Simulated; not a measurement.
# SiC (P6_3mc): V_C (site 1), q = −2

Wanted: the geometry of V_C (site 1) at charge −2 in SiC (P6_3mc), and the states that it brings. We take a cell of 108 host atoms with 1 C taken out.

Program: an electronic-structure code. Level of theory: plane-wave PAW DFT, r2SCAN; relaxation and single points of a defect supercell at fixed charge in a uniform background. Results are calculated unless marked as measured.

**1. Starting point**

The cell holds 107 atoms: 54 Si and 53 C. Its edges and angles: a = 9.097 Å, b = 9.097 Å, c = 14.881 Å, α = 90.0°, β = 90.0°, γ = 120.0°. It derives from SiC (space group P6_3mc). Nearest the centre at fractional (0.556, 0.444, 0.542): Si88 at 1.86 Å, Si53 at 1.86 Å, Si100 at 1.86 Å, Si51 at 1.86 Å, C47 at 3.03 Å, C94 at 3.03 Å, C11 at 3.03 Å, C106 at 3.03 Å. The cell carries charge −2.

Known beforehand: the electronic dielectric constant, (7.09, 7.09, 7.35), and the static one, (10.43, 10.43, 10.95), computed on the host (DFPT, PBEsol, on the r2SCAN cell), and a cell off the functional's own equilibrium shifts the ionic part.

The relaxed host is scaled by −1.5 % along all axes; the dielectric constants are those of the unstrained host.

The cell's shortest repeat is 9.1 Å.

The run is spin-polarised, with the moment locked to 2 μB.

**2. Relaxing the atoms, r2SCAN**

Random displacements of about 0.05 Å break the site symmetry at the start, so that the relaxation can reach a distorted minimum if there is one. Forces are taken at one point at (¼, ¼, ¼). The cell holds 2 electrons more than the neutral one, with a uniform background that keeps it neutral on the whole. The moment is locked at 2 μB to get this spin state; other moments, where tried, are runs of their own.

Input file qm2_M2.relax/input.yaml:

```yaml
crystal:
  lattice:
    - [3.032485, 0.0, 0.0]
    - [-1.5162425, 2.62620905, 0.0]
    - [0.0, 0.0, 14.88124644]
  atoms:
    - { symbol: Si, position: [0.33333333, 0.66666667, 0.8329854] }
    - { symbol: Si, position: [0.66666667, 0.33333333, 0.3329854] }
    - { symbol: Si, position: [0.66666667, 0.33333333, 0.66650102] }
    - { symbol: Si, position: [0.33333333, 0.66666667, 0.16650102] }
    - { symbol: Si, position: [0.0, 0.0, 0.49972248] }
    - { symbol: Si, position: [0.0, 0.0, 0.99972248] }
    - { symbol: C, position: [0.0, 0.0, 0.87436694] }
    - { symbol: C, position: [0.0, 0.0, 0.37436694] }
    - { symbol: C, position: [0.33333333, 0.66666667, 0.70799668] }
    - { symbol: C, position: [0.66666667, 0.33333333, 0.20799668] }
    - { symbol: C, position: [0.66666667, 0.33333333, 0.54152848] }
    - { symbol: C, position: [0.33333333, 0.66666667, 0.04152848] }
  supercell: [3, 3, 1]
  defects: [{ vacancy: 58 }]
total_charge: -2
basis:
  ecutwfc: 500
  xc_grid: 2
hamiltonian:
  xc: r2scan
  pseudopotentials: { kind: paw, paw: { folder: soft_1 } }
kpoints:
  mp_grid: { grid: [1, 1, 1], shift: [0.25, 0.25, 0.25] }
magnetization:
  spin_polarized: true
  initial_magnetization: 2
  spin_locking: { lock_magnetization: hard }
scf:
  occupations: { method: fixed }
  max_iter: 80
output:
  forces: true
  charged_corrections:
    epsilon: [7.09, 7.09, 7.35]
    static_epsilon: [10.43, 10.43, 10.95]
relax:
  f_tol: 0.02
  max_steps: 80
  random_displacement: { amplitude: 0.05, seed: 2498 }
checkpoint:
  write: "../qm2_M2.relax.run"
  compress: false
  write_wavefunctions: true
  write_every: 100000
```

On the command line:

```console
$ dft run input.yaml --threads 4 --pin off --max-ram 15073MiB --backend cpu --events-out ev --progress --plain --runs-dir out
```

Numbers of over 12 decimals in the logs are rounded to 6 here.

Output:

```text
[... repeated set-up lines and file paths are left out, and long positions are rounded to six places ...]
Warning: This run holds its total moment fixed (magnetization.spin_locking.lock_magnetization: hard) and mixes its density by anderson or broyden (scf.mixing.algorithm, typed or taken by auto). [...]
Engine: dft, aarch64-unknown-linux-gnu
Pseudopotentials: kind: paw
Pseudopotential: Si, paw, valence charge 4, recommended cutoff 500 eV (meta_gga), soft_1/Si.paw
Pseudopotential: C, paw, valence charge 4, recommended cutoff 500 eV (meta_gga), soft_1/C.paw
Functional definition: r2SCAN
  parameter k0 = 0.174
  parameter k1 = 0.065
  parameter a1 = 4.9479
  exchange = r2scan_x(k0 = k0, k1 = k1, a1 = a1)
  correlation = r2scan_c
Crystal: 107 atoms, lattice volume = 1066.620 Å³
Basis set: ecut = 500 eV, 27187 PW (Γ), exchange–correlation on 144×144×240 points (8 copies of the dense FFT grid, shifted against one another)
Bands: 323, of which v1, the nominal top of the filled ones, is band 215 counted from 1 (214 counted from 0)
Symmetry: 1 space group operations
k-points: 1
Non-local potential: Si, projectors of the file, l = 0: 2, l = 1: 2, l = 2: 1
Non-local potential: C, projectors of the file, l = 0: 2, l = 1: 2, l = 2: 1
PAW form: soft (Blöchl's): semilocal exchange-correlation on the pseudo side does not see the compensation charge
PAW frozen core: Si, regenerated for the run's functional (the file was generated under x = pbe(κ = 0.804, μ = 0.219515), c = pbe(β = 0.066725))
PAW frozen core: C, regenerated for the run's functional (the file was generated under x = pbe(κ = 0.804, μ = 0.219515), c = pbe(β = 0.066725))
PAW one-centre angular grid: Si, 302 points (default); XC on 160 Gauss nodes
PAW one-centre angular grid: C, 302 points (default); XC on 219 of its mesh's 2255 points in the sphere
Initial density: superposition of atomic densities (chi_scale 0.1, normalization cell)
Starting moments: Σ|m| = 2 μB on 107 of 107 sites
Initial wavefunctions: pseudopotential atomic-orbital guess
Functional: x = r2scan, c = r2scan; τ floored in thin density (d = 2e-4 eV/Å³)
SCF iter   1: F=—  HF=-47922.287505 eV  |F-HF|=—  |Δ(HF+E_count)|=         —  Δρ=7.48e-2 (↑7.38e-2 ↓7.48e-2)  dr2=2.86e2  dr2_τ=7.99e0  dr2_m=4.18e-2  M=2.000 μB ∫|m|=2.000 μB  β_m=1.20  ethr=3.10e-3  ⟨swp⟩=5.0  Hψ=2212  notcnv=0  defer=208
preconditioner: auto → Resta (q_TF=auto, 2.345 Å⁻¹)  ε∞=3.8  [insulator: Δε(μ)=0.258 eV  Ē_g=14.087 eV  n_scr=244 (ndim 8)  ℏωp=23.6 eV  f_vac=0.000  ε∞_Penn≈3.8]
spin=Collinear: Resta preconditioning applied to the charge; magnetization (m = ρ↑ − ρ↓) channel mixes plain (no charge-response kernel on spin).
SCF iter   2: F=—  HF=-47866.725670 eV  |F-HF|=—  |Δ(HF+E_count)|=    5.56e1  Δρ=4.34e-2 (↑4.34e-2 ↓4.34e-2)  dr2=9.45e1  dr2_τ=3.91e-1  dr2_m=3.95e-3  M=2.000 μB ∫|m|=2.118 μB  β_m=1.20  ethr=3.10e-3  ⟨swp⟩=3.0  Hψ=1107  notcnv=0  defer=212  κ⁻¹=1.0e0(r=1)
SCF iter   3: F=—  HF=-47848.423975 eV  |F-HF|=—  |Δ(HF+E_count)|=    1.83e1  Δρ=1.60e-2 (↑1.60e-2 ↓1.60e-2)  dr2=7.58e0  dr2_τ=3.53e-2  dr2_m=1.31e-3  M=2.000 μB ∫|m|=2.331 μB  β_m=1.20  ethr=3.10e-3  ⟨swp⟩=3.0  Hψ=999  notcnv=0  defer=211  κ⁻¹=6.6e-2(r=2)
SCF iter   4: F=—  HF=-47849.154416 eV  |F-HF|=—  |Δ(HF+E_count)|=   7.30e-1  Δρ=1.06e-2 (↑1.06e-2 ↓1.06e-2)  dr2=2.69e0  dr2_τ=1.51e-2  dr2_m=4.14e-4  M=2.000 μB ∫|m|=2.367 μB  β_m=1.20  ethr=1.76e-3  ⟨swp⟩=3.0  Hψ=1002  notcnv=0  defer=212  κ⁻¹=5.0e-3(r=3)
SCF iter   5: F=—  HF=-47849.579851 eV  |F-HF|=—  |Δ(HF+E_count)|=   4.25e-1  Δρ=3.09e-3 (↑3.05e-3 ↓3.09e-3)  dr2=2.73e-1  dr2_τ=1.83e-3  dr2_m=6.23e-4  M=2.000 μB ∫|m|=2.426 μB  β_m=1.20  ethr=6.26e-4  ⟨swp⟩=2.0  Hψ=451  notcnv=0  defer=212  κ⁻¹=2.4e-3(r=4)
SCF iter   6: F=—  HF=-47849.644964 eV  |F-HF|=—  |Δ(HF+E_count)|=   6.51e-2  Δρ=9.10e-4 (↑8.63e-4 ↓9.10e-4)  dr2=2.74e-2  dr2_τ=1.85e-4  dr2_m=1.28e-4  M=2.000 μB ∫|m|=2.500 μB  β_m=1.20  ethr=6.34e-5  ⟨swp⟩=3.5  Hψ=877  notcnv=0  defer=212  κ⁻¹=3.5e-5(r=5)
SCF iter   7: F=—  HF=-47849.647740 eV  |F-HF|=—  |Δ(HF+E_count)|=   2.78e-3  Δρ=3.96e-4 (↑3.96e-4 ↓3.40e-4)  dr2=7.29e-3  dr2_τ=3.25e-5  dr2_m=6.51e-5  M=2.000 μB ∫|m|=2.574 μB  β_m=1.20  ethr=6.38e-6  ⟨swp⟩=3.0  Hψ=776  notcnv=0  defer=212  κ⁻¹=1.6e-5(r=6)
SCF iter   8: F=—  HF=-47849.648229 eV  |F-HF|=—  |Δ(HF+E_count)|=   4.89e-4  Δρ=2.40e-4 (↑2.40e-4 ↓2.32e-4)  dr2=2.40e-3  dr2_τ=6.19e-6  dr2_m=1.65e-5  M=2.000 μB ∫|m|=2.607 μB  β_m=1.20  ethr=1.69e-6  ⟨swp⟩=2.0  Hψ=664  notcnv=0  defer=212  κ⁻¹=2.5e-6(r=7)
SCF iter   9: F=—  HF=-47849.648634 eV  |F-HF|=—  |Δ(HF+E_count)|=   4.04e-4  Δρ=8.57e-5 (↑7.82e-5 ↓8.57e-5)  dr2=3.71e-4  dr2_τ=1.35e-6  dr2_m=7.35e-6  M=2.000 μB ∫|m|=2.654 μB  β_m=1.20  ethr=5.58e-7  ⟨swp⟩=3.0  Hψ=879  notcnv=0  defer=212  κ⁻¹=8.9e-7(r=8)
SCF iter  10: F=—  HF=-47849.648667 eV  |F-HF|=—  |Δ(HF+E_count)|=   3.30e-5  Δρ=5.81e-5 (↑5.18e-5 ↓5.81e-5)  dr2=1.22e-4  dr2_τ=3.22e-7  dr2_m=1.26e-6  M=2.000 μB ∫|m|=2.664 μB  β_m=1.20  ethr=8.63e-8  ⟨swp⟩=3.0  Hψ=763  notcnv=0  defer=212  κ⁻¹=4.8e-7(r=8)
SCF iter  11: F=—  HF=-47849.648673 eV  |F-HF|=—  |Δ(HF+E_count)|=   6.18e-6  Δρ=2.81e-5 (↑2.41e-5 ↓2.81e-5)  dr2=5.52e-5  dr2_τ=8.90e-8  dr2_m=5.97e-7  M=2.000 μB ∫|m|=2.662 μB  β_m=1.20  ethr=2.84e-8  ⟨swp⟩=3.0  Hψ=866  notcnv=0  defer=212  κ⁻¹=3.5e-6(r=8)
SCF iter  12: F=—  HF=-47849.648675 eV  |F-HF|=—  |Δ(HF+E_count)|=   2.42e-6  Δρ=1.21e-5 (↑1.21e-5 ↓1.12e-5)  dr2=6.12e-6  dr2_τ=1.75e-8  dr2_m=1.36e-7  M=2.000 μB ∫|m|=2.660 μB  β_m=1.20  ethr=2.33e-9  ⟨swp⟩=3.0  Hψ=2003  notcnv=0  κ⁻¹=2.2e-6(r=8)
SCF iter  13: F=-47849.648676 eV  HF=-47849.648677 eV  |F-HF|=1.19e-6  |Δ(HF+E_count)|=   1.72e-6  Δρ=5.60e-6 (↑5.52e-6 ↓5.60e-6)  dr2=2.61e-6  dr2_τ=6.14e-9  dr2_m=2.83e-8  M=2.000 μB ∫|m|=2.659 μB  ethr=1.42e-9  ⟨swp⟩=4.0  Hψ=1412  notcnv=0
SCF 1 converged in 13 iterations: F = -47849.648676 eV  dr2 = 2.61e-6
  greatest PAW one-centre occupation: 0.677 electrons in one spin orbital (limit 2), on the C atom at site 10 (counted from 0), in its partial waves of l = 0
relax step   1: F+E_penalty+E_count = -47849.64867571 eV  Δ(F+E_penalty+E_count) = +0.000e0 eV  max|allowed force component| = 2.631e0 eV/Å  Δτ_max = 0.0000 Å  (13 SCF iters, dr2 threshold 1.00e-5 eV, accepted)
[... the SCF cycles and remarks between the steps are left out from here to the last step ...]
relax step   2: F+E_penalty+E_count = -47852.72166055 eV  Δ(F+E_penalty+E_count) = -3.073e0 eV  max|allowed force component| = 1.747e0 eV/Å  Δτ_max = 0.1078 Å  (8 SCF iters, dr2 threshold 1.00e-4 eV, accepted)
[...]
SCF iter   2: F=—  HF=-47854.044682 eV  |F-HF|=—  |Δ(HF+E_count)|=   2.41e-4  Δρ=3.10e-5 (↑3.10e-5 ↓3.05e-5)  dr2=4.02e-5  dr2_τ=4.40e-8  dr2_m=1.36e-7  M=2.000 μB ∫|m|=2.194 μB  β_m=1.20  ethr=1.84e-8  ⟨swp⟩=2.0  Hψ=985  notcnv=0  defer=209  κ⁻¹=1.0e0(r=1)
SCF iter   3: F=—  HF=-47854.044676 eV  |F-HF|=—  |Δ(HF+E_count)|=   5.81e-6  Δρ=1.65e-5 (↑1.54e-5 ↓1.65e-5)  dr2=8.83e-6  dr2_τ=1.82e-8  dr2_m=4.07e-8  M=2.000 μB ∫|m|=2.194 μB  β_m=1.20  ethr=9.35e-9  ⟨swp⟩=2.0  Hψ=763  notcnv=0  defer=209  κ⁻¹=2.3e-1(r=2)
SCF iter   4: F=—  HF=-47854.044677 eV  |F-HF|=—  |Δ(HF+E_count)|=   5.50e-7  Δρ=6.46e-6 (↑6.24e-6 ↓6.46e-6)  dr2=1.43e-6  dr2_τ=3.40e-9  dr2_m=2.70e-8  M=2.000 μB ∫|m|=2.194 μB  β_m=1.20  ethr=2.05e-9  ⟨swp⟩=2.5  Hψ=767  notcnv=0  defer=209  κ⁻¹=1.5e-2(r=3)
SCF iter   5: F=—  HF=-47854.044677 eV  |F-HF|=—  |Δ(HF+E_count)|=   4.07e-7  Δρ=2.43e-6 (↑2.30e-6 ↓2.43e-6)  dr2=1.54e-7  dr2_τ=6.89e-10  dr2_m=6.37e-9  M=2.000 μB ∫|m|=2.194 μB  β_m=1.20  ethr=3.33e-10  ⟨swp⟩=3.0  Hψ=864  notcnv=0  defer=209  κ⁻¹=1.9e-3(r=4)
SCF iter   6: F=—  HF=-47854.044677 eV  |F-HF|=—  |Δ(HF+E_count)|=   8.92e-8  Δρ=1.14e-6 (↑1.07e-6 ↓1.14e-6)  dr2=3.32e-8  dr2_τ=1.42e-10  dr2_m=9.78e-10  M=2.000 μB ∫|m|=2.194 μB  β_m=1.20  ethr=2.33e-11  ⟨swp⟩=4.5  Hψ=1827  notcnv=0  κ⁻¹=7.2e-4(r=5)
SCF iter   7: F=-47854.044677 eV  HF=-47854.044677 eV  |F-HF|=1.75e-9  |Δ(HF+E_count)|=   1.56e-8  Δρ=5.65e-7 (↑5.65e-7 ↓5.59e-7)  dr2=9.58e-9  dr2_τ=3.92e-11  dr2_m=8.99e-11  M=2.000 μB ∫|m|=2.194 μB  ethr=7.72e-12  ⟨swp⟩=4.0  Hψ=1411  notcnv=0
SCF 8 converged in 7 iterations: F = -47854.044677 eV  dr2 = 9.58e-9
relax step   8: F+E_penalty+E_count = -47854.04467709 eV  Δ(F+E_penalty+E_count) = -2.196e-4 eV  max|allowed force component| = 1.385e-2 eV/Å  Δτ_max = 0.0028 Å  (7 SCF iters, accepted)
NSCF: frozen V_eff on 1 k-points
the band table was solved once a step of the walk had ended and its energy, with any forces and stress, was formed, with the checks that follow a solve (3456 applications of the Hamiltonian). They found nothing against the state; [...]
iter 1 solved again at ethr=2.23e-12 eV; its pass at ethr=3.10e-3 eV (dr2=9.59e-9 eV) is discarded
SCF iter   1: F=—  HF=-47854.044677 eV  |F-HF|=—  |Δ(HF+E_count)|=         —  Δρ=5.65e-7 (↑5.65e-7 ↓5.59e-7)  dr2=9.55e-9  dr2_τ=3.93e-11  dr2_m=8.93e-11  M=2.000 μB ∫|m|=2.194 μB  β_m=1.20  ethr=2.23e-12  ⟨swp⟩=2.0  Hψ=2226  notcnv=0
SCF iter   2: F=-47854.044677 eV  HF=-47854.044677 eV  |F-HF|=1.56e-9  |Δ(HF+E_count)|=   1.69e-9  Δρ=4.14e-7 (↑4.12e-7 ↓4.14e-7)  dr2=4.99e-9  dr2_τ=2.11e-11  dr2_m=7.25e-12  M=2.000 μB ∫|m|=2.194 μB  ethr=2.22e-12  ⟨swp⟩=3.0  Hψ=1075  notcnv=0
SCF 9 converged in 2 iterations: F = -47854.044677 eV  dr2 = 4.99e-9
NSCF: frozen V_eff on 1 k-points
the band table was solved once a step of the walk had ended and its energy, with any forces and stress, was formed, with the checks that follow a solve (2084 applications of the Hamiltonian). They found nothing against the state; [...]
SCF converged after 2 iterations
Stability not checked: this state was not tested for a lower state beside it, because the mixer in use, unlike msr1, does not test its closes by its own steps (another_mixer; see scf.mixing.algorithm and scf.lower_state_search)
Magnetization: 2.0000 μB (216.0000 up, 214.0000 down)
Absolute magnetization: 2.2003 μB (∫|ρ↑−ρ↓|, with the PAW one-centre terms)
Spin contamination: 0.0172 ħ² per cell (⟨S²⟩ above its minimum at these occupations)
Per-site moments (μB) at R_I (Å): [(6.985375899822191e-5, 0.762649), (0.00279892, 0.763753), (-0.000194149, 0.760264), [... 104 left out ...]
Free energy (F): -47854.044677 eV
Harris-Foulkes:  -47854.044677 eV  (|F-HF|=1.56e-9)
Internal energy: -47854.044677 eV  (E = F + TS)
E sigma→0 (E₀):  -47854.044677 eV
Fermi energy:    11.788823 (↑ 11.788823, ↓ 11.502900) eV
--- Per-component energies (eV) ---
  E_band       = 1549.504352
  E_kinetic    = 7276.175687
  E_local      = -4949.416328  (includes V_loc(G=0)·N_el)
  E_nonlocal   = 2389.394359
  E_hartree    = 1715.211466
  E_xc         = -5493.699163
  E_vxc        = -6385.244308  (∫ρ·V_xc dr)
  E_paw        = -33383.809919  (= ΣΔE_a)
  E_vpaw       = -508.378284  (= ΣTr[D̂ρ^β])
  E_aug_tail   = 0.000767  (compensation charges beyond the density's cutoff)
  E_vtau       = 296.549484  (kinetic-family band-sum trace: ∫τ·v_τ [+ j·A + Jᵃ·Aᵃ] dr)
  E_ewald      = -15402.461143
  E_core_change = -5.440403  (= ΣΔE_core)
  E_smearing   = -0.000000  (= −TS)
  E_closure    = -0.000000  (closes the sum)
  E_deformation_potential = -37.610618  (in the stress; not in F)
  Σ components = -47854.044677   (vs F -47854.044677, Δ=0.00e0)
--- Forces (eV/Å), atoms counted from 1 ---
  atom   1  Si     0.00019990     0.00015191    -0.00054584
  atom   2  Si    -0.00037908     0.00139146    -0.00038882
  [... 8 atoms left out ...]
  atom  11  C     -0.00329308    -0.00386094     0.00391849
  [... 11 atoms left out ...]
  atom  23  C     -0.00366366     0.00311166     0.00467691
  [... 23 atoms left out ...]
  atom  47  C      0.00096910     0.00522439     0.00122572
  [... 3 atoms left out ...]
  atom  51  Si     0.00286803     0.00409689     0.01197225
  [... 1 atom left out ...]
  atom  53  Si     0.01391485     0.00433259    -0.00694142
  [... 16 atoms left out ...]
  atom  70  C     -0.00220067     0.00412467     0.00097741
  [... 17 atoms left out ...]
  atom  88  Si    -0.00231878    -0.01196582    -0.00582011
  [... 5 atoms left out ...]
  atom  94  C     -0.00342261     0.00364455     0.00347289
  [... 5 atoms left out ...]
  atom 100  Si    -0.00533965    -0.00207688     0.00397737
  [... 5 atoms left out ...]
  atom 106  C      0.00360695     0.00214673     0.00128963
  [... 1 atom left out ...]
  max |Σ_I F_I| component: 4.27e-2 eV/Å
--- Charged-cell corrections in eV (Makov–Payne, q = -2.000 e, ε = [10.430, 10.430, 10.950]) ---
  F (periodic)     = -47854.044677  (uncorrected; the corrections below are reported, never added to it)
  E_corr1          = +0.676234  (monopole, q²α_M/2ε̄L, of the cell on which ε is isotropic)
  F Makov-Payne    = -47853.368443  (F + E_corr1; no measured alignment; for a localised charge, not one spread in a band: unchecked)
  no potential alignment in this run, which stands beside a crystal: run the host's input off dft write-host-input, and read the two finished runs by dft place-levels (neither reads a slab, a wire or a sheet, whose cell leaves a vacuum)
--- Band table (eV) ---
  k-point 0 ↑: bands = ["-6.3648", "-5.9521", "-5.8731", "-5.8369", [... 315 left out ...] "18.9315", "18.9580", "18.9914", "19.0136"]
  k-point 0 ↓: bands = ["-6.3583", "-5.9381", "-5.8676", "-5.8271", [... 315 left out ...] "18.9516", "18.9801", "19.0162", "19.0441"]
--- Relaxed structure (8 steps of the walk, 7 accepted, 0 SCFs on fresh bases) ---
  F+E_penalty+E_count = -47854.04467709 eV   max|allowed force component| = 1.385e-2 eV/Å
  atoms:
    - { symbol: Si, position: [0.111692, 0.221400, 0.832014] }
    - { symbol: Si, position: [0.225204, 0.115341, 0.335355] }
    [... 8 atoms left out ...]
    - { symbol: C, position: [0.220167, 0.109403, 0.541683] }
    [... 11 atoms left out ...]
    - { symbol: C, position: [0.221378, 0.444668, 0.541570] }
    [... 23 atoms left out ...]
    - { symbol: C, position: [0.557864, 0.116705, 0.540736] }
    [... 3 atoms left out ...]
    - { symbol: Si, position: [0.542745, 0.435959, 0.651397] }
    [... 1 atom left out ...]
    - { symbol: Si, position: [0.352800, 0.341950, 0.510928] }
    [... 16 atoms left out ...]
    - { symbol: C, position: [0.558447, 0.775710, 0.540635] }
    [... 17 atoms left out ...]
    - { symbol: Si, position: [0.662455, 0.354742, 0.502381] }
    [... 5 atoms left out ...]
    - { symbol: C, position: [0.891258, 0.446245, 0.540747] }
    [... 5 atoms left out ...]
    - { symbol: Si, position: [0.665392, 0.646029, 0.501245] }
    [... 5 atoms left out ...]
    - { symbol: C, position: [0.892520, 0.780477, 0.540492] }
    [... 1 atom left out ...]
```

Run time: 9.1 min. Hardware: 4 threads of Arm Neoverse V2, shared host; peak memory 5.1 GiB; 36 min of CPU time.

Step by step:

| step | energy less that of the first step (eV) | largest force component (eV/Å) |
| --- | --- | --- |
| 1 | 0.0000 | 2.6308 |
| 2 | -3.0730 | 1.7467 |
| 3 | -4.2801 | 0.4530 |
| 4 | -4.3797 | 0.2029 |
| 5 | -4.2914 | 0.8248 |
| 6 | -4.3946 | 0.0507 |
| 7 | -4.3958 | 0.0333 |
| 8 | -4.3960 | 0.0138 |

Relaxation step 5 was tried and not accepted.

The atoms that moved most (Å, from the sites as typed, ahead of the random displacement, the mean shift of all atoms taken out):

| atom | dx | dy | dz | length |
| --- | --- | --- | --- | --- |
| Si51 | -0.083 | -0.068 | -0.223 | 0.248 |
| Si53 | 0.132 | 0.067 | 0.169 | 0.224 |
| Si88 | -0.141 | 0.167 | 0.041 | 0.223 |
| Si100 | 0.077 | -0.164 | 0.024 | 0.183 |
| C92 | -0.043 | -0.031 | -0.041 | 0.067 |
| C56 | 0.016 | 0.022 | 0.053 | 0.059 |
| Si84 | -0.018 | -0.020 | -0.051 | 0.057 |
| Si2 | 0.002 | 0.032 | 0.037 | 0.049 |

The largest force component ends at 0.0138 eV/Å, within the tolerance of 0.02 eV/Å. The energy fell by 4.40 eV, counted from the randomly displaced start.

Neighbours of the ideal centre at the end:

| atom | distance (Å) |
| --- | --- |
| Si51 | 1.638 |
| Si88 | 1.657 |
| Si53 | 1.661 |
| Si100 | 1.700 |
| C92 | 2.971 |
| C56 | 2.983 |
| C47 | 2.992 |
| C70 | 3.001 |
| C57 | 3.031 |
| C23 | 3.041 |
| C91 | 3.043 |
| C94 | 3.046 |
| C11 | 3.050 |
| C45 | 3.055 |

(Part 1 of 2 ends here.)

[Logs are printed without paths, hosts, clocks, repeated set-up lines and the standing remarks that a program may print on its own settings, such as how far it seeks lower states.]

[Hosts, paths, dates, database ids (printed as entryN), source tags and the programs' standing remarks are cut or masked in the printed files.]

[A defect's name tells the site on which it was built; relaxed atoms can leave that site.]

[For some hosts the program warned that the k-mesh of the response run may be too coarse for force constants and the static dielectric constant; such warnings are not shown here.]
